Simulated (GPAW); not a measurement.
Computed O K edges (GPAW, LDA, excited-electron core hole (neutral cell), supercells with 5.8 to 7.0 Å between holes, Gaussian full width 0.9 eV up to 4 eV, rising linearly to 3.5 eV at 25 eV) of these absorbers are given in random order:
A. Sr2MoO4 (I4/mmm): 1 Mo at 2.12 Å (terminal, site symmetry 4mm)
B. SrMoO3 (Pm-3m): 2 Mo at 2.04 Å (linear, site symmetry 4/mmm)

Energy from 525.3 eV of photon energy (total-energy differences, less 8.8 eV, the free-atom term for the hole's spin); mean of 1 over the first 20 eV. In the free atom LDA prices this hole about 4 eV below PBE, which is itself good to a few eV.

```tsv
E (eV)	spectrum 1	spectrum 2
-2.00	0.00	0.00
-1.25	0.00	0.00
-0.50	0.00	0.02
0.25	0.28	0.17
1.00	0.93	0.35
1.75	0.51	2.02
2.50	0.64	3.11
3.25	1.47	1.42
4.00	2.48	1.40
4.75	2.33	1.67
5.50	1.82	1.45
6.25	0.98	0.96
7.00	0.48	0.78
7.75	0.56	0.77
8.50	0.86	0.64
9.25	1.04	0.60
10.00	1.25	0.70
10.75	1.43	0.94
11.50	1.32	1.04
12.25	0.96	0.89
13.00	0.62	0.70
13.75	0.43	0.57
14.50	0.41	0.52
15.25	0.56	0.57
16.00	0.79	0.76
16.75	0.97	0.98
17.50	1.02	1.09
18.25	0.95	1.03
19.00	0.80	0.88
19.75	0.65	0.75
20.50	0.53	0.70
21.25	0.45	0.67
22.00	0.42	0.65
22.75	0.42	0.63
23.50	0.46	0.60
24.25	0.54	0.60
25.00	0.63	0.64
25.75	0.74	0.73
26.50	0.84	0.84
27.25	0.95	0.96
28.00	1.05	1.06
28.75	1.15	1.12
29.50	1.22	1.13
30.25	1.26	1.07
31.00	1.26	0.98
```

**Question.** Which spectrum belongs to which crystal?

Spectrum 1 is B (rising edge 525.9 eV, maxima 0.4 eV (0.94), 3.6 eV (2.55) and 10.3 eV (1.44) above its zero). Spectrum 2 is A (rising edge 526.6 eV, maxima 2.3 eV (3.23) and 4.5 eV (1.71) above its zero). After the best relative shift (up to 4 eV allowed) the shapes differ by 46 % r.m.s. (of the curve's own r.m.s. level). Between 0 and 20 eV on the axis shown, they part most near 2.2 eV, where Sr2MoO4 (I4/mmm) is higher by 2.7. The rising edges span 0.7 eV, lowest for SrMoO3 (Pm-3m).

 Lifetime broadening is put in by hand, and intensities beyond about 20 eV depend on it. Meshes are coarse enough for small ripples in Sr2MoO4 (I4/mmm). No gap over 0.35 eV is found on the unit cell's mesh (right for a metal, a fault of the functional for a small-gap or correlated insulator) in Sr2MoO4 (I4/mmm) and SrMoO3 (Pm-3m). Some cells keep the holes under 6.5 Å apart, so shapes are probably not fully converged. Sr2MoO4 (I4/mmm) has several inequivalent sites of the absorber; only the listed one is shown, while a measurement adds them all. The structures are entries of the Materials Project (computed), used as given.

Measured cost of this study's runs, whether or not they are used above (GPAW, LDA, cutoff 500 eV), all on 4 MPI ranks of Arm Neoverse V2, shared host:

| run | formula | atoms | k-mesh | spectrum's k-mesh | empty bands | core hole | wall time |
| --- | --- | --- | --- | --- | --- | --- | --- |
| SCF | SrMoO3 | 5 | 6×6×6 | – | – | – | 12 s |
| SCF | SrMoO3 | 10 | 6×6×6 | – | – | – | 49 s |
| core-level spectrum | SrMoO3 | 10 | 6×6×6 | 8×8×8 | 94 | XCH | 3.4 min |
| SCF | Sr2MoO4 | 7 | 9×9×9 | – | – | – | 83 s |
| SCF | Sr2MoO4 | 28 | 3×2×2 | – | – | – | 1.7 min |
| core-level spectrum | Sr2MoO4 | 28 | 3×2×2 | 3×3×3 | 256 | XCH | 9.7 min |

[Logs are printed without paths, hosts, clocks, repeated set-up lines and the standing remarks that a program may print on its own settings, such as how far it seeks lower states.]

[Hosts, paths, dates, database ids (printed as entryN), source tags and the programs' standing remarks are cut or masked in the printed files.]
